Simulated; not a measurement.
# TePb (Fm-3m) under biaxial strain in the (111) plane, part 2 of 3

Aim: how do the optical modes of TePb (Fm-3m) shift and split under this strain?

DFT PBE, scalar-relativistic, plane waves, PAW; PAW set soft_1.

So far. Step 3 (Tight relaxation): The forces vanish by symmetry and the pressure is 0.004 GPa, within the tolerances set. The cell now holds 35.44 Å³/atom.

In doubt: the program warns that the response may not be converged on this k-mesh (steps 4, 6), which bears on the force constants and all frequencies.

## (4) Modes at rest

The modes at rest are the reference of the series, and the response to a field gives the dielectric tensor and the Born charges.

input.yaml

```yaml
crystal:
  lattice:
    - [0.0, 3.2847099401, 3.2847099401]
    - [3.2847099401, 0.0, 3.2847099401]
    - [3.2847099401, 3.2847099401, 0.0]
  atoms:
    - { symbol: Te, position: [0.5, 0.5, 0.5] }
    - { symbol: Pb, position: [0.0, 0.0, 0.0] }
kpoints:
  mp_grid: { grid: [16, 16, 16] }
hamiltonian:
  xc: pbe
  pseudopotentials: { kind: paw, paw: { folder: soft_1 } }
scf:
  occupations: { method: fixed }
output:
  eigenvalues: true
phonons:
  method: dfpt
  dielectric: true
  rigid_motions: translations
```

On the command line:

```
dft run input.yaml --threads 4 --pin off --max-ram 10240MiB --backend cpu --events-out ev --progress --plain --runs-dir out
```

Numbers of over 12 decimals in the logs are rounded to 6 here.

Log:

```text
[...]
Crystal: 2 atoms, lattice volume = 70.880 Å³
Basis set: ecut = 420 eV, 1411 PW (Γ), exchange–correlation on 64×64×64 points (8 copies of the dense FFT grid, shifted against one another)
Bands: 19, of which v1, the nominal top of the filled ones, is band 15 counted from 1 (14 counted from 0)
Symmetry: 48 space group operations
k-points: 349 of 4096 (irreducible under 8 space group operations, time reversal used)
[...]
SCF iter   1: F=—  HF=-18890.144579 eV  |F-HF|=—  |Δ(HF+E_count)|=         —  Δρ=2.59e-2  dr2=1.40e0  ethr=3.10e-3  ⟨swp⟩=5.0  Hψ=28708  notcnv=0  defer=621
[...]
SCF iter   9: F=-18889.700690 eV  HF=-18889.700690 eV  |F-HF|=1.82e-11  |Δ(HF+E_count)|=  1.35e-10  Δρ=1.79e-7  dr2=1.64e-11  ethr=1.00e-12  ⟨swp⟩=10.5  Hψ=47870  notcnv=0
SCF 1 converged in 9 iterations: F = -18889.700690 eV  dr2 = 1.64e-11
[...]
DFPT response loops at Γ: preconditioner auto → none (the input reference at scf.mixing.eps_inf says where Resta's filter doesn't serve); β = 0.50; Broyden in place of MSR1
── the response to a field inside a basis, on 16×16×16 k-points: an SCF that follows is theirs, and a resumed run solves both again ──
Bands: 16, of which v1, the nominal top of the filled ones, is band 15 counted from 1 (14 counted from 0)
k-points: 408 of 4096 (irreducible under 12 space group operations)
[...]
Eigensolver: Dense (408 Hₖ)
SCF iter   1: F=—  HF=-18889.688062 eV  |F-HF|=—  |Δ(HF+E_count)|=         —  Δρ=9.66e-5  dr2=1.99e-6  ethr=1.00e-1
[...]
SCF iter   4: F=-18889.688066 eV  HF=-18889.688066 eV  |F-HF|=1.10e-9  |Δ(HF+E_count)|=   3.94e-8  Δρ=1.91e-6  dr2=5.19e-9  ethr=3.62e-10
SCF 1 converged in 4 iterations: F = -18889.688066 eV  dr2 = 5.19e-9
[...]
WARN: field response: ε∞ stands inside a basis, on 16×16×16 points; the force constants stand on the 16×16×16 k-mesh, whose period is 13.58 times the interband length at k = (0.0000, 0.0000, -0.5000), direct gap 0.834 eV, under 14: take them and everything formed from them as unconverged, and compare with a denser kpoints.mp_grid
SCF converged after 9 iterations
Free energy (F): -18889.700690 eV
[...]
Internal energy: -18889.700690 eV  (E = F + TS)
E sigma→0 (E₀):  -18889.700690 eV
Fermi energy:    8.000306 eV
[...]
--- Band table (eV; the first three rows and the last of 349) ---
  k-point 0: bands = [... 11 lower, 2.2884, 6.8452, 6.8452, 6.8452, 12.0309, 12.0309, 12.0309, 13.9378]
  k-point 1: bands = [... 11 lower, 2.1910, 6.8544, 6.8544, 6.8982, 11.8041, 11.8715, 11.8715, 13.8669]
  k-point 2: bands = [... 11 lower, 1.9206, 6.8826, 6.8826, 7.0377, 11.2936, 11.4810, 11.4810, 13.7824]
  k-point 348: bands = [... 11 lower, 0.1956, 4.5647, 4.5647, 7.7243, 9.7323, 13.2122, 13.2122, 14.7627]
--- Phonons (Γ-DFPT): 2 representative perturbations + reference, on 349 of 4096 k-points (Σ response iterations 6) ---
  k mesh reduced under 8 symmetry operations, with k and −k counted as one. Each operation leaves every solved perturbation unchanged. A smaller set is not considered because the run solves the response to a homogeneous field
  ASR residual: 3.955e-4 → 0.000e0 eV/Å²; symmetrization residual: 4.243e-6 eV/Å²
  ASR residual per site (eV/Å²): 3.95e-4 7.59e-5
  Γ frequencies (cm⁻¹): 0.00 0.00 0.00 25.36 25.36 25.36
  ε∞ (high-frequency dielectric tensor):
       26.307142    -0.000000     0.000000
       -0.000000    26.307142     0.000000
        0.000000     0.000000    26.307142
  ε⁰ (static dielectric tensor: ions relaxed, cell fixed):
      476.126517     0.000000     0.000000
        0.000000   476.126517     0.000000
        0.000000     0.000000   476.126517
  ε⁰ − ε∞ (ionic part):
      449.819376     0.000000     0.000000
        0.000000   449.819376     0.000000
        0.000000     0.000000   449.819376
  softest optical mode at Γ: 25.36 cm⁻¹; the repairs (sum rule, projections) moved no ω² at Γ by more than (0.95 cm⁻¹)²
  Born effective charges Z* (e; rows j = field, columns β = displacement):
    site 0:
        -5.73717   -0.00000   -0.00000
         0.00000   -5.73717    0.00000
        -0.00000    0.00000   -5.73717
    site 1:
         5.73717    0.00000    0.00000
        -0.00000    5.73717   -0.00000
         0.00000   -0.00000    5.73717
  Z* charge neutrality: 6.876e-3 e pre-enforcement
  solved inside a basis spanned on kpoints, on 16×16×16 k-points, its susceptibility summed on 20×20×20: ε∞ is read to err by 1.1e-1, Z* by 2.6e-2 e (field_mesh: kpoints solves on kpoints); Z* is corrected for what the basis lacks
  optical modes at Γ without the LO–TO term, one row a degenerate level:
      ω (cm⁻¹)  modes    IR ((D/Å)²/amu)
         25.36      3            28.8485
  optical modes at Γ + LO–TO along q̂ = [1.0000, 0.0000, 0.0000]:
      ω (cm⁻¹)  modes    IR ((D/Å)²/amu)
         25.36      2            19.2324
        107.90      1             9.6162
  optical modes at Γ + LO–TO along q̂ = [0.0000, 1.0000, 0.0000]:
      ω (cm⁻¹)  modes    IR ((D/Å)²/amu)
         25.36      2            19.2324
        107.90      1             9.6162
  optical modes at Γ + LO–TO along q̂ = [0.0000, 0.0000, 1.0000]:
      ω (cm⁻¹)  modes    IR ((D/Å)²/amu)
         25.36      2            19.2324
        107.90      1             9.6162
```

Run time: 1.8 min. Hardware: 4 threads of Arm Neoverse V2, shared host; peak memory 2 GiB; 7.2 min of CPU time.

Reading the cycles: dr2 is the Hartree energy of the density residual (eV), the measure of convergence; HF is the Harris–Foulkes estimate of the energy, which meets the free energy F at convergence.

This step gave:

* sum-rule residual before enforcement: 3.95e-4 eV/Å²
* miss of the charge sum rule: 0.006876 e
* estimated error of the dielectric tensor: 0.1083
* estimated error of the Born charges: 0.02613 e
* point group: m-3m
* highest optical mode at the zone centre (no LO-TO term): 25.36 cm⁻¹
* lowest optical zone-centre mode: 25.36 cm⁻¹
* mean high-frequency dielectric constant: 26.31
* largest Born charge (third of the trace): -5.737 e
* mean static dielectric constant: 476.1
* top of the zone-centre spectrum with the field: 107.9 cm⁻¹

Without the LO-TO term. Patterns of degenerate modes are one choice out of their space. The modes at Γ (shares of kinetic energy by element, %):

| mode | frequency (cm⁻¹) | symmetry | Te % | Pb % |
| --- | --- | --- | --- | --- |
| 1 | 0.0 | acoustic | 38 | 62 |
| 2 | 0.0 | acoustic | 38 | 62 |
| 3 | 0.0 | acoustic | 38 | 62 |
| 4 | 25.4 | T1u | 62 | 38 |
| 5 | 25.4 | T1u | 62 | 38 |
| 6 | 25.4 | T1u | 62 | 38 |

Displacements in mode 6 (25.4 cm⁻¹), the largest set to 1:
```
Te1  0.00  0.00  1.00
Pb2  0.00  0.00 -0.62
```

Optical modes at the zone centre, without and with the macroscopic field of the longitudinal modes; each column is sorted by frequency, so a row need not hold one and the same mode. Modes with and without the field, by row:

| rank among optical modes | no field (cm⁻¹) | q along (1, 0, 0) (cm⁻¹) |
| --- | --- | --- |
| 1 | 25.4 | 25.4 |
| 2 | 25.4 | 25.4 |
| 3 | 25.4 | 107.9 |

Born charge (rows field, columns displacement) (e), principal values of the symmetric part by kind of site:

| atom | atoms with these values | low | middle | high | mean |
| --- | --- | --- | --- | --- | --- |
| Te1 | 1 | -5.74 | -5.74 | -5.74 | -5.74 |
| Pb2 | 1 | 5.74 | 5.74 | 5.74 | 5.74 |

In full for Pb2:

```
5.74 0.00 0.00
0.00 5.74 0.00
0.00 0.00 5.74
```

High-frequency dielectric tensor:

```
26.31  0.00  0.00
 0.00 26.31  0.00
 0.00  0.00 26.31
```

Static dielectric tensor (ions relaxed, fixed cell):

```
476.1   0.0   0.0
  0.0 476.1   0.0
  0.0   0.0 476.1
```

Transverse modes. Lines of the infrared spectrum (strongest = 100):

| position (cm⁻¹) | label | relative intensity |
| --- | --- | --- |
| 25 | T1u | 100 |

Before it was imposed, the acoustic sum rule was missed by 4.0e-4 eV/Å² and the charge sum rule by 0.0069 e. Small misses are needed for a sound result but don't prove that mesh and cutoff are converged. The lowest optical mode is real, 25.4 cm⁻¹.

The log warns of the k mesh: “the force constants stand on the 16×16×16 k-mesh, whose period is 13.58 times the interband length at k = (0.0000, 0.0000, -0.5000), direct gap 0.834 eV, under 14: take them and everything formed from them as unconverged”. So the frequencies of this run count as unconverged too.

## (5) A member of the series: biaxial strain of -2 % in the (111) plane

The cell takes a biaxial strain of -2 % in the (111) plane. The strained lengths are held, while the rest of the cell and the atoms relax.

input.yaml

```yaml
crystal:
  lattice:
    - [0.0661371845, 3.2851529258, 3.2851529258]
    - [3.2851529258, 0.0661371845, 3.2851529258]
    - [3.2851529258, 3.2851529258, 0.0661371845]
  atoms:
    - { symbol: Te, position: [0.5, 0.5, 0.5] }
    - { symbol: Pb, position: [0.0, 0.0, 0.0] }
  conventional_axes: [[-1, 1, 0], [0, -1, 1], [1, 1, 1]]
kpoints:
  mp_grid: { grid: [16, 16, 16] }
hamiltonian:
  xc: pbe
  pseudopotentials: { kind: paw, paw: { folder: soft_1 } }
scf:
  occupations: { method: gaussian, width: 0.02 }
output:
  forces: true
  stress: true
  eigenvalues: true
relax:
  adjacent_minimum: "off"
  f_tol: 0.001
  max_steps: 60
  cell: { stress_tol: 0.01, fix: [a, b, gamma] }
```

Log:

```text
[...]
Crystal: 2 atoms, lattice volume = 68.767 Å³
Basis set: ecut = 420 eV, 1363 PW (Γ), exchange–correlation on 64×64×64 points (8 copies of the dense FFT grid, shifted against one another)
Bands: 19, of which v1, the nominal top of the filled ones, is band 15 counted from 1 (14 counted from 0)
Symmetry: 12 space group operations
[...]
k-points: 417 of 4096
[...]
k-point 416: bands = [... 11 lower, -0.2072, 7.6425, 7.6425, 8.4812, 9.3046, 9.8418, 9.8418, 16.5585]
--- Relaxed structure (3 steps of the walk, 3 accepted, 1 SCFs on fresh bases) ---
[...]
cell:  # Å, volume = 69.4623 Å³
    - [0.088495, 3.307511, 3.307511]
    - [3.307511, 0.088495, 3.307511]
    - [3.307511, 3.307511, 0.088495]
  atoms:
    - { symbol: Te, position: [0.500000, 0.500000, 0.500000] }
    - { symbol: Pb, position: [0, 0, 0] }
[key lines of the parts left out:]
SCF converged after 6 iterations
Free energy (F): -18889.690201 eV
Fermi energy:    8.742761 eV
P = ⅓ Tr σ = 0.8032 GPa (8.032 kbar)
```

Wall time 29 s (4 threads); peak memory 0.72 GiB; 1.9 min of CPU time.

Step by step:

| step | energy less that of the first step (eV) | largest force component (eV/Å) | pressure (GPa) | volume (Å³) |
| --- | --- | --- | --- | --- |
| 1 | 0.0000 | 0.0000 | 1.24 | 68.77 |
| 2 | -0.0013 | 0.0000 | 0.81 | 69.45 |
| 3 | -0.0013 | 0.0000 | 0.80 | 69.46 |
| 4* | -0.0014 | 0.0000 | 0.80 | 69.46 |

Relaxation steps marked * repeat the geometry before them on a plane-wave basis chosen anew for their cell, so energy and pressure can jump there.

The run keeps the 12 symmetry operations that it works with, so distortions that break them were not tested.

| conventional cell, symmetrised | before | after | change |
| --- | --- | --- | --- |
| a (Å) | 4.552 | 4.552 | +0.0 % |
| b (Å) | 4.552 | 4.552 | +0.0 % |
| c (Å) | 11.495 | 11.611 | +1.0 % |
| volume (Å³/atom) | 34.38 | 34.73 | +1.0 % |

The relaxed structure:

```xyz
2
Lattice="0.0885 3.3075 3.3075 3.3075 0.0885 3.3075 3.3075 3.3075 0.0885" Properties=species:S:1:pos:R:3 pbc="T T T"
Te    3.3518    3.3518    3.3518
Pb    0.0000    0.0000    0.0000
```

This step gave:

| Item | Value |
| --- | --- |
| pressure | 0.8032 GPa |
| gap on the k-mesh | 0.5240 eV |
| volume per atom | 34.73 Å³ |

The forces vanish by symmetry.

The cell grew by 1.0 % in volume.

## (6) Zone-centre modes of the member: biaxial strain of -2 % in the (111) plane

The zone-centre modes follow for biaxial strain of -2 % in the (111) plane, with the response to a field.

input.yaml, the sections that differ from step 5:

```yaml
crystal:
  lattice:
    - [0.0884948338, 3.3075105751, 3.3075105751]
    - [3.3075105751, 0.0884948338, 3.3075105751]
    - [3.3075105751, 3.3075105751, 0.0884948338]
  atoms:
    - { symbol: Te, position: [0.5, 0.5, 0.5] }
    - { symbol: Pb, position: [0.0, 0.0, 0.0] }
scf:
  occupations: { method: fixed }
output:
  eigenvalues: true
phonons:
  method: dfpt
  dielectric: true
  rigid_motions: translations
# kpoints, hamiltonian: as in step 5
# relax: removed
```

Log:

```text
[...]
Crystal: 2 atoms, lattice volume = 69.462 Å³
Basis set: ecut = 420 eV, 1369 PW (Γ), exchange–correlation on 64×64×64 points (8 copies of the dense FFT grid, shifted against one another)
Bands: 19, of which v1, the nominal top of the filled ones, is band 15 counted from 1 (14 counted from 0)
Symmetry: 12 space group operations
k-points: 1098 of 4096 (irreducible under 2 space group operations, time reversal used)
[...]
SCF iter   1: F=—  HF=-18890.116170 eV  |F-HF|=—  |Δ(HF+E_count)|=         —  Δρ=2.58e-2  dr2=1.34e0  ethr=3.10e-3  ⟨swp⟩=4.9  Hψ=90266  notcnv=0  defer=1984
[...]
SCF iter   9: F=-18889.690201 eV  HF=-18889.690201 eV  |F-HF|=3.64e-12  |Δ(HF+E_count)|=  1.82e-11  Δρ=1.20e-7  dr2=8.32e-12  ethr=1.00e-12  ⟨swp⟩=10.2  Hψ=143393  notcnv=0
SCF 1 converged in 9 iterations: F = -18889.690201 eV  dr2 = 8.32e-12
[...]
NSCF: frozen V_eff on 5 k-points
DFPT response loops at Γ: preconditioner auto → Resta (q_TF=auto, 2.372 Å⁻¹)  ε∞=10.7 (no band partly filled); β = 1.00, the filter's whole step (`scf.mixing.beta` (0.50) is not read by the response loops at its default; to damp them type it under 1.00, their step now; it binds the ground state too); Broyden in place of MSR1
[...]
Bands: 16, of which v1, the nominal top of the filled ones, is band 15 counted from 1 (14 counted from 0)
k-points: 408 of 4096
[...]
Eigensolver: Dense (408 Hₖ)
SCF iter   1: F=—  HF=-18889.678178 eV  |F-HF|=—  |Δ(HF+E_count)|=         —  Δρ=1.08e-4  dr2=2.00e-6  ethr=1.00e-1
[...]
SCF iter   3: F=-18889.678182 eV  HF=-18889.678182 eV  |F-HF|=1.25e-8  |Δ(HF+E_count)|=   1.27e-6  Δρ=1.03e-5  dr2=6.17e-8  ethr=1.49e-9
SCF 1 converged in 3 iterations: F = -18889.678182 eV  dr2 = 6.17e-8
[...]
SCF converged after 9 iterations
Free energy (F): -18889.690201 eV
[...]
Internal energy: -18889.690201 eV  (E = F + TS)
E sigma→0 (E₀):  -18889.690201 eV
Fermi energy:    8.481202 eV
[...]
--- Band table (eV; the first three rows and the last of 1098) ---
  k-point 0: bands = [... 11 lower, 2.6362, 6.8555, 7.2024, 7.2024, 12.3368, 12.3368, 12.4485, 13.9187]
  k-point 1: bands = [... 11 lower, 2.5358, 6.8770, 7.2089, 7.2430, 12.0991, 12.1738, 12.2696, 13.9952]
  k-point 2: bands = [... 11 lower, 2.2570, 6.9293, 7.2292, 7.3578, 11.5645, 11.7759, 11.8399, 14.0857]
  k-point 1097: bands = [... 11 lower, -0.2072, 7.6425, 7.6425, 8.4812, 9.3046, 9.8418, 9.8418, 16.5585]
[...]
ASR residual: 2.582e-4 → 0.000e0 eV/Å²; symmetrization residual: 1.678e-5 eV/Å²
  ASR residual per site (eV/Å²): 2.58e-4 3.29e-5
  Γ frequencies (cm⁻¹): 0.00 0.00 0.00 19.53 40.89 40.89
  ε∞ (high-frequency dielectric tensor):
       27.136924     0.806456     0.806456
        0.806456    27.136924     0.806456
        0.806456     0.806456    27.136924
  ε⁰ (static dielectric tensor: ions relaxed, cell fixed):
      442.755785   252.893907   252.893907
      252.893907   442.755785   252.893907
      252.893907   252.893907   442.755785
  ε⁰ − ε∞ (ionic part):
      415.618861   252.087451   252.087451
      252.087451   415.618861   252.087451
      252.087451   252.087451   415.618861
[...]
Born effective charges Z* (e; rows j = field, columns β = displacement):
    site 0:
        -5.76536   -0.24420   -0.24420
        -0.24420   -5.76536   -0.24420
        -0.24420   -0.24420   -5.76536
    site 1:
         5.76536    0.24420    0.24420
         0.24420    5.76536    0.24420
         0.24420    0.24420    5.76536
  Z* charge neutrality: 8.010e-3 e pre-enforcement
[...]
optical modes at Γ without the LO–TO term, one row a degenerate level:
      ω (cm⁻¹)  modes    IR ((D/Å)²/amu)
         19.53      1            11.4259
         40.89      2            17.8114
  optical modes at Γ + LO–TO along q̂ = [1.0000, 0.0000, 0.0000]:
      ω (cm⁻¹)  modes    IR ((D/Å)²/amu)
         29.17      1            10.5754
         40.89      1             8.9057
        110.59      1             9.7561
  optical modes at Γ + LO–TO along q̂ = [0.0000, 1.0000, 0.0000]:
      ω (cm⁻¹)  modes    IR ((D/Å)²/amu)
         29.17      1            10.5754
         40.89      1             8.9057
        110.59      1             9.7561
  optical modes at Γ + LO–TO along q̂ = [0.0000, 0.0000, 1.0000]:
      ω (cm⁻¹)  modes    IR ((D/Å)²/amu)
         29.17      1            10.5754
         40.89      1             8.9057
        110.59      1             9.7561
```

Wall time 3.7 min (4 threads); peak memory 4.6 GiB.

Numbers from this step:

- sum-rule residual before enforcement: 2.58e-4 eV/Å²
- miss of the charge sum rule: 0.008010 e
- estimated error of the dielectric tensor: 0.1258
- estimated error of the Born charges: 0.03785 e
- point group: -3m
- highest optical mode at the zone centre (no LO-TO term): 40.89 cm⁻¹
- lowest optical zone-centre mode: 19.53 cm⁻¹
- mean high-frequency dielectric constant: 27.14
- largest Born charge (third of the trace): -5.765 e
- mean static dielectric constant: 442.8
- top of the zone-centre spectrum with the field: 110.6 cm⁻¹

Without the LO-TO term. Patterns of degenerate modes are one choice out of their space. Modes at Γ, with each element's share of the kinetic energy:

| mode | frequency (cm⁻¹) | symmetry | Te % | Pb % |
| --- | --- | --- | --- | --- |
| 1 | 0.0 | acoustic | 38 | 62 |
| 2 | 0.0 | acoustic | 38 | 62 |
| 3 | 0.0 | acoustic | 38 | 62 |
| 4 | 19.5 | A2u | 62 | 38 |
| 5 | 40.9 | Eu | 62 | 38 |
| 6 | 40.9 | Eu | 62 | 38 |

Displacements in mode 4 (19.5 cm⁻¹), the largest set to 1:
```
Te1  1.00  1.00  1.00
Pb2 -0.62 -0.62 -0.62
```

Displacements in mode 5 (40.9 cm⁻¹), the largest set to 1:
```
Te1 -0.53 -0.47  1.00
Pb2  0.33  0.29 -0.62
```

Transverse modes. Lines of the infrared spectrum (strongest = 100):

| position (cm⁻¹) | label | relative intensity |
| --- | --- | --- |
| 20 | A2u | 64 |
| 41 | Eu | 100 |

Without the LO-TO term the lowest optical mode is real, 19.5 cm⁻¹, and the highest lies at 40.9 cm⁻¹.

The log warns of the k mesh: “the force constants stand on the 16×16×16 k-mesh, whose period is 13.06 times the interband length at k = (-0.5000, -0.5000, -0.5000), direct gap 0.823 eV, under 14: take them and everything formed from them as unconverged”. So the frequencies of this run count as unconverged too.

(Continued in part 3 of 3.)

[Logs are printed without paths, hosts, clocks, repeated set-up lines and the standing remarks that a program may print on its own settings, such as how far it seeks lower states.]

[Hosts, paths, dates, database ids (printed as entryN), source tags and the programs' standing remarks are cut or masked in the printed files.]
